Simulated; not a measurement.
# Effective band structure of BP with S on a P site, part 2 of 2

How much of the parent's band structure survives the defect in BP with S on a P site?

DFT, PBEsol, plane-wave PAW, default files, scalar-relativistic.

So far, gap on the path (eV): step 2 (the host crystal) 1.13.

## 4. Unfolding onto the small cell (continued)

The DOS has structure finer than the step of the table below, so its rows give means over 1 eV, whole bins alone (the curve runs from -19.5 to 2.42 eV). Peaks (eV: height): total -9.4: 12.2, -5.4: 15.2, -4.7: 13.4, -3.8: 11.8; P 3p -9.4: 5.46, -5.4: 7.15, -4.7: 6.41, -3.8: 5.55; B 2p -5.4: 6.35, -4.7: 5.93, -3.8: 5.48, -3.4: 5.24; B 2s -16.0: 1.58, -15.4: 1.52, -9.4: 3.25, 1.2: 1.47; P 3s -15.4: 2.26, -13.2: 3.77, -12.8: 3.56, -12.3: 4.03.

DOS against E, zero at the Fermi level; means over each step; values in states/eV/cell:

```
E (eV)   total    P 3p    B 2p    B 2s     P 3s     S 3p     S 3s
   -18    1.06  0.0548   0.181   0.229    0.102   3.4e-4    0.491
   -17   0.939  0.0579   0.186   0.168   0.0566   2.2e-4    0.467
   -16    2.06   0.171   0.359   0.602    0.792   0.0210    0.106
   -15    3.99   0.452   0.903   0.953     1.52   0.0495   0.0940
   -14    5.69   0.608    1.45    1.14     2.35   0.0665   0.0552
   -13    6.77   0.570    1.97    1.00     3.09   0.0783   0.0389
   -12    3.49   0.145    1.25   0.226     1.83   0.0155   0.0121
   -11   0.363   0.150  0.0890  0.0642  0.00736   0.0488   2.7e-4
   -10    7.53    3.07    1.29    1.90    0.312    0.878   0.0176
    -9    6.96    3.02    1.34    1.60    0.565    0.361   0.0302
    -8    5.85    2.36    1.76   0.696    0.441    0.540   0.0229
    -7    8.76    3.89    3.16   0.682    0.398    0.546   0.0276
    -6    11.0    5.01    4.45   0.607    0.314    0.543   0.0193
    -5    12.3    5.81    5.30   0.463    0.264    0.312   0.0167
    -4    10.6    5.03    4.89   0.243    0.131    0.229  0.00806
    -3    6.74    3.13    3.24   0.114   0.0607   0.0985  0.00506
    -2    1.86   0.805   0.952  0.0169  0.00735   0.0383   9.7e-4
    -1  0.0695  0.0162  0.0260  0.0115  0.00574  0.00145  0.00201
     0    3.03   0.551   0.882   0.646    0.280   0.0945   0.0944
     1    6.90    1.35    2.24    1.03    0.613    0.259    0.137
```

Sums over each group's atoms; a table of it gives point samples, which can step over narrow peaks. The DOS of the group by E, zero at the Fermi level; values in states/eV:

```
E (eV)  P: P 3p  B: B 2p  B: B 2s  P: P 3s  S: S 3p  S: S 3s
   -19        0        0        0        0        0        0
   -18  0.00102  0.00403  0.00948  0.00531   7.9e-6   0.0139
   -17   8.8e-6   2.8e-5   1.9e-5   3.5e-6        0   6.9e-5
   -16    0.350    0.778     1.37     1.77   0.0415    0.326
   -15    0.460    0.908    0.954     1.52   0.0631   0.0588
   -14    0.653     1.50     1.18     2.40   0.0827   0.0484
   -13    0.533     1.90     1.01     3.08   0.0598   0.0402
   -12   0.0649     1.35    0.113     1.91  0.00685   0.0127
   -11   0.0200   0.0117  0.00827   5.7e-4  0.00648   3.7e-6
   -10     3.29     1.46     2.02    0.312     1.09   0.0150
    -9     1.86    0.942    0.915    0.389    0.228   0.0235
    -8     1.83     1.41    0.543    0.362    0.498   0.0167
    -7     3.96     3.28    0.736    0.464    0.642   0.0261
    -6     4.87     4.26    0.667    0.380    0.450   0.0223
    -5     4.52     4.13    0.360    0.197    0.230   0.0127
    -4     4.11     3.98    0.226    0.129    0.183  0.00633
    -3     2.26     2.34    0.117   0.0617   0.0746  0.00607
    -2     1.29     1.54   0.0170  0.00657   0.0605   9.7e-4
    -1        0        0        0        0        0        0
     0    0.523    0.928    0.647    0.325   0.0893    0.108
     1     1.64     2.78     1.22    0.786    0.330    0.141
     2     2.75     4.36     1.38     1.14    0.425   0.0926
```

This run's widths, added to any smearing of the DOS itself: Gaussian 0.6 eV, Lorentzian 0.2 eV plus 0.05 an eV of depth. The intensity by binding energy, zero at the Fermi level; values in % of the maximum within 13 eV:

```
binding energy (eV)  21.2 eV  40.8 eV  1486.7 eV  5414.7 eV
                 -1     1.40     1.65       1.27      0.854
                  0     8.10     10.4       8.94       7.16
                  1     4.82     5.24       3.45       2.13
                  2     23.5     22.5       10.8       4.53
                  3     60.4     58.4       29.1       12.2
                  4     90.9     88.8       47.0       20.3
                  5     99.3     99.3       57.7       27.1
                  6     89.8     92.0       59.3       30.1
                  7     70.1     74.9       55.3       30.9
                  8     48.2     55.8       48.1       29.9
                  9     45.2     61.3       55.6       35.1
                 10     43.2     59.1       52.2       30.8
                 11     11.1     20.9       24.8       20.0
                 12        -     35.8       64.2       64.3
                 13        -     56.6        100        100
                 14        -     51.2       86.5       85.2
                 15        -     37.7       62.5       61.1
                 16        -     23.9       41.6       41.1
                 17        -     13.7       29.6       30.6
                 18        -     10.0       23.4       24.6
                 19        -     3.39       6.91       7.06
```

Maxima picked by a test of local sharpness, so broad peaks and shoulders can be missing; peaks within 0.45 eV of a curve's cut are left out. Valence peaks, by row:

```
photon energy (eV)  binding energy (eV)  height (% of the maximum within 13 eV)  main shell  its share (%)
              21.2                  9.5                                   51.34        B 2p           39.4
              21.2                 4.65                                     100        B 2p          74.29
              21.2                  0.2                                   9.389        B 2p          63.95
              40.8                 17.4                                   14.56        B 2s          34.25
              40.8                13.25                                   57.39        B 2p          34.48
              40.8                  9.5                                   71.21        B 2s          42.79
              40.8                  5.3                                     100        B 2p          59.78
              40.8                  0.2                                   12.15        B 2p          41.47
              1487                17.45                                   34.11        S 3s          66.89
              1487                13.15                                   100.7        P 3s          86.45
              1487                  9.5                                   62.87        P 3p           37.6
              1487                  5.5                                   60.23        P 3p          65.22
              1487                  0.2                                   10.37        P 3s          38.12
              5415                17.45                                   35.87        S 3s          71.57
              5415                 13.1                                   100.5        P 3s          92.83
              5415                  9.4                                   37.89        P 3s          53.48
              5415                  0.2                                   8.281        P 3s          51.02
```

Shapes are the site's partial DOS without matrix elements, which overweights lines from ligand s bands. Intensity against emission energy less the core level's binding energy, zero at the Fermi level; read off at these points; 7 of 14 lines; values in % of the unpolarised maximum:

```
emission energy less the core level's binding energy (eV)  P K-beta  P K-beta, E along x  P K-beta, E along y  P K-beta, E along z  P L2,3  S K-beta  S K-beta, E along x
                                                    -19.0      1.14                 1.13                 1.14                 1.13    2.27      1.23                 1.23
                                                    -18.0      2.00                 2.00                 2.01                 2.00    5.45      1.71                 1.72
                                                    -17.0      2.89                 2.89                 2.88                 2.89    9.37      2.73                 2.73
                                                    -16.0      5.09                 5.09                 5.09                 5.09    32.3      5.59                 5.62
                                                    -15.0      8.48                 8.49                 8.48                 8.47    52.9      9.21                 9.32
                                                    -14.0      11.1                 11.1                 11.1                 11.1    79.7      12.5                 12.4
                                                    -13.0      11.3                 11.3                 11.3                 11.3    99.8      14.3                 14.4
                                                    -12.0      9.21                 9.21                 9.20                 9.22    64.1      14.5                 14.6
                                                    -11.0      15.5                 15.4                 15.5                 15.4    12.0      32.9                 33.2
                                                    -10.0      47.0                 47.0                 47.2                 47.0    15.0      96.5                 95.7
                                                     -9.5      58.2                 58.3                 58.1                 58.3    21.3      93.2                 93.9
                                                     -9.0      52.5                 52.4                 52.6                 52.5    20.1      74.5                 74.5
                                                     -8.0      51.6                 51.4                 52.1                 51.3    17.2      82.4                 83.1
                                                     -7.0      72.0                 72.1                 71.6                 72.2    16.3      88.5                 86.4
                                                     -6.0      89.9                 90.3                 89.4                 89.9    13.5      81.9                 80.8
                                                     -5.3      99.9                 99.6                  101                 99.2    11.8      65.3                 66.7
                                                     -5.0      99.3                 99.2                 99.6                 99.1    9.88      56.5                 57.3
                                                     -4.8      99.8                 99.6                 99.8                 99.9    9.65      52.6                 53.6
                                                     -4.7      99.9                 99.8                100.0                 99.9    9.28      51.0                 52.2
                                                     -4.0      89.0                 88.6                 89.0                 89.4    5.79      39.3                 38.7
                                                     -3.0      58.4                 59.1                 57.2                 58.9    3.16      22.0                 21.7
                                                     -2.0      24.1                 24.0                 24.4                 23.9   0.900      11.3                 10.8
                                                     -1.0      7.01                 6.98                 7.02                 7.00   0.508      4.68                 4.42
                                                      0.0      5.92                 5.78                 6.19                 5.40    5.50      5.86                 5.00
                                                      1.0      2.39                 2.38                 2.41                 2.35   0.310      1.99                 1.90
```

Recipe: projected DOS times atomic cross section and asymmetry factor (linear light, 54.7° from the polarisation), occupied states only, Fermi edge at 77 K, a Lorentzian width of 0.2 eV growing by 0.05 eV per eV of binding energy, and a resolution of 0.6 eV. Curves are cut 10 eV under the photon energy, above any shell that the free atom's threshold puts out of reach, or at the lower edge of the window: 11.2 eV at 21.2 eV, 19.5 eV at 40.8 eV, 19.5 eV at 1486.7 eV and 19.5 eV at 5414.7 eV. Matrix elements of the solid and inelastic losses aren't modelled, nor non-dipole terms, which matter above 3 keV.

How the area divides among the shells (%):

```
shell  21.2 eV  40.8 eV  1486.7 eV  5414.7 eV
 B 2s      8.1     20.5        8.3        5.4
 B 2p     65.9     46.0        0.4        0.1
 P 3s      0.3     10.2       49.1       68.4
 P 3p     19.7     20.0       29.3       12.6
 S 3s      0.0      1.2        7.6       11.1
 S 3p      6.0      2.0        5.3        2.4
```

States with weight above 0.08 nearest the zero at Γ of the zone, within the window kept, -9.0 to 2.4 eV (levels that the program groups as degenerate share a row):

```
E (eV)  weight, total  spin
 -1.60           0.97  down
 -1.60           0.97    up
 -1.58           0.97  down
 -1.58           0.97    up
 -1.58           0.97  down
 -1.58           0.97    up
  1.53           0.53  down
  1.53           0.53    up
  1.60           0.80  down
  1.60           0.80    up
```

States with weight above 0.08 nearest the zero at X of the zone, within the window kept, -9.0 to 2.4 eV (levels that the program groups as degenerate share a row):

```
E (eV)  weight, total  spin
 -5.50           0.25  down
 -5.50           0.25    up
 -5.26           0.15  down
 -5.26           0.15    up
 -0.44           0.24  down
 -0.44           0.24    up
 -0.28           0.98  down
 -0.28           0.98    up
 -0.02           0.70  down
 -0.02           0.70    up
```

States with weight above 0.08 nearest the zero at U of the zone, within the window kept, -9.0 to 2.4 eV (levels that the program groups as degenerate share a row):

```
E (eV)  weight, total  spin
 -7.81           0.79  down
 -7.81           0.79    up
 -5.09           0.15  down
 -5.09           0.15    up
 -5.06           0.60  down
 -5.06           0.60    up
  0.42           0.89  down
  0.42           0.89    up
```

States with weight above 0.08 nearest the zero at K of the zone, within the window kept, -9.0 to 2.4 eV (levels that the program groups as degenerate share a row):

```
E (eV)  weight, total  spin
 -5.45           0.28  down
 -5.45           0.28    up
 -5.09           0.10  down
 -5.09           0.10    up
 -4.89           0.45  down
 -4.89           0.45    up
  0.23           0.48  down
  0.23           0.48    up
  0.64           0.41  down
  0.64           0.41    up
```

The largest force component on a free atom is 0.014 eV/Å, so the atoms are at rest for these settings too. The starting moments died away, so the state found is non-magnetic, though the electron count is odd, and a semilocal functional can miss a localised moment. At the Fermi level the DOS is 2.99 states/eV a cell, and on the broadened curves B 2p holds 29 % of the total there.

## 5. Summary of results

```json
{
 "least gap of the main run, on its meshes and path": "under 0.05 eV or none",
 "weight of the stored levels near the edges (6 eV each way at most) held by levels of under half a state": "37 %, in 16.2 levels a point",
 "strongest listed peak within 13 eV of the zero, at 1486.7 eV": "9.5 eV binding, led by P 3p",
 "strongest listed peak within 13 eV of the zero, at 21.2 eV": "4.7 eV binding, mostly B 2p"
}
```

In BP with S on a P site, 39 % of the unfolded weight of the stored levels near the edges (6 eV each way at most) lies in levels of weight 0.8 or more, which follow one band of the small cell, and 37 % in levels under 0.5 (counting the strongest levels, 40 or so a point); close or degenerate levels can share a band's weight without a visible splitting, and the cell has no clear gap on its mesh. The host has a gap, and the smeared DOS stays empty from -1.4 to -0.7 eV (the smearing makes this window narrower than the gap between the levels): the defect puts the Fermi level above it, into the conduction band or defect levels near it, as a donor does. Semilocal functionals spread such carriers, which in the real crystal may be trapped at the defect. At 21.2 eV the valence spectrum has its highest listed peaks within 10.8 eV at 4.7 eV (B 2p) and 9.5 eV (mixed, B 2p leading). At 1486.7 eV the valence spectrum has its highest listed peaks within 13 eV at 5.5 eV (P 3p) and 9.5 eV (mixed, P 3p leading), and the deeper P 3s line at 13.2 eV is higher still. The shell named is the one with most of the intensity, cross sections included, not always the one with most states there. In the main run, from 1486.7 eV towards hard X-rays the P 3s share grows by 19 points, as its cross section falls more slowly with photon energy than those of the shells it gains on. Point labels of the unfolded spectra are those of the small cell's ideal zone; band tables of other cells use their own zones, and a strained cell shifts the points a little. One cell of 24 atoms and one direction of each star were sampled; over many such cells the split levels would merge into broadened bands.

Measured cost of the runs behind these results (cutoff 420 eV), all on 2 threads of Arm Neoverse V1, shared host:

| run | level | formula | atoms | k-mesh | dense mesh | wall time |
| --- | --- | --- | --- | --- | --- | --- |
| SCF, bands and DOS | PBEsol | BP | 2 | 10×10×10 | 16×16×16 | 3.8 s |
| relaxation of atoms | PBEsol, spin-polarised | B12P11S | 24 | 4×4×4 | – | 2.6 min |
| SCF, states at listed k-points and DOS | PBEsol, spin-polarised | B12P11S | 24 | 4×4×4 | – | 3.7 min |

[Logs are printed without paths, hosts, clocks, repeated set-up lines and the standing remarks that a program may print on its own settings, such as how far it seeks lower states.]

[Hosts, paths, dates, database ids (printed as entryN), source tags and the programs' standing remarks are cut or masked in the printed files.]

[Maps of the electrostatic potential energy from the program leave out the sawtooth potential of an applied field or a dipole correction, so their vacuum need not be flat; work functions include it.]
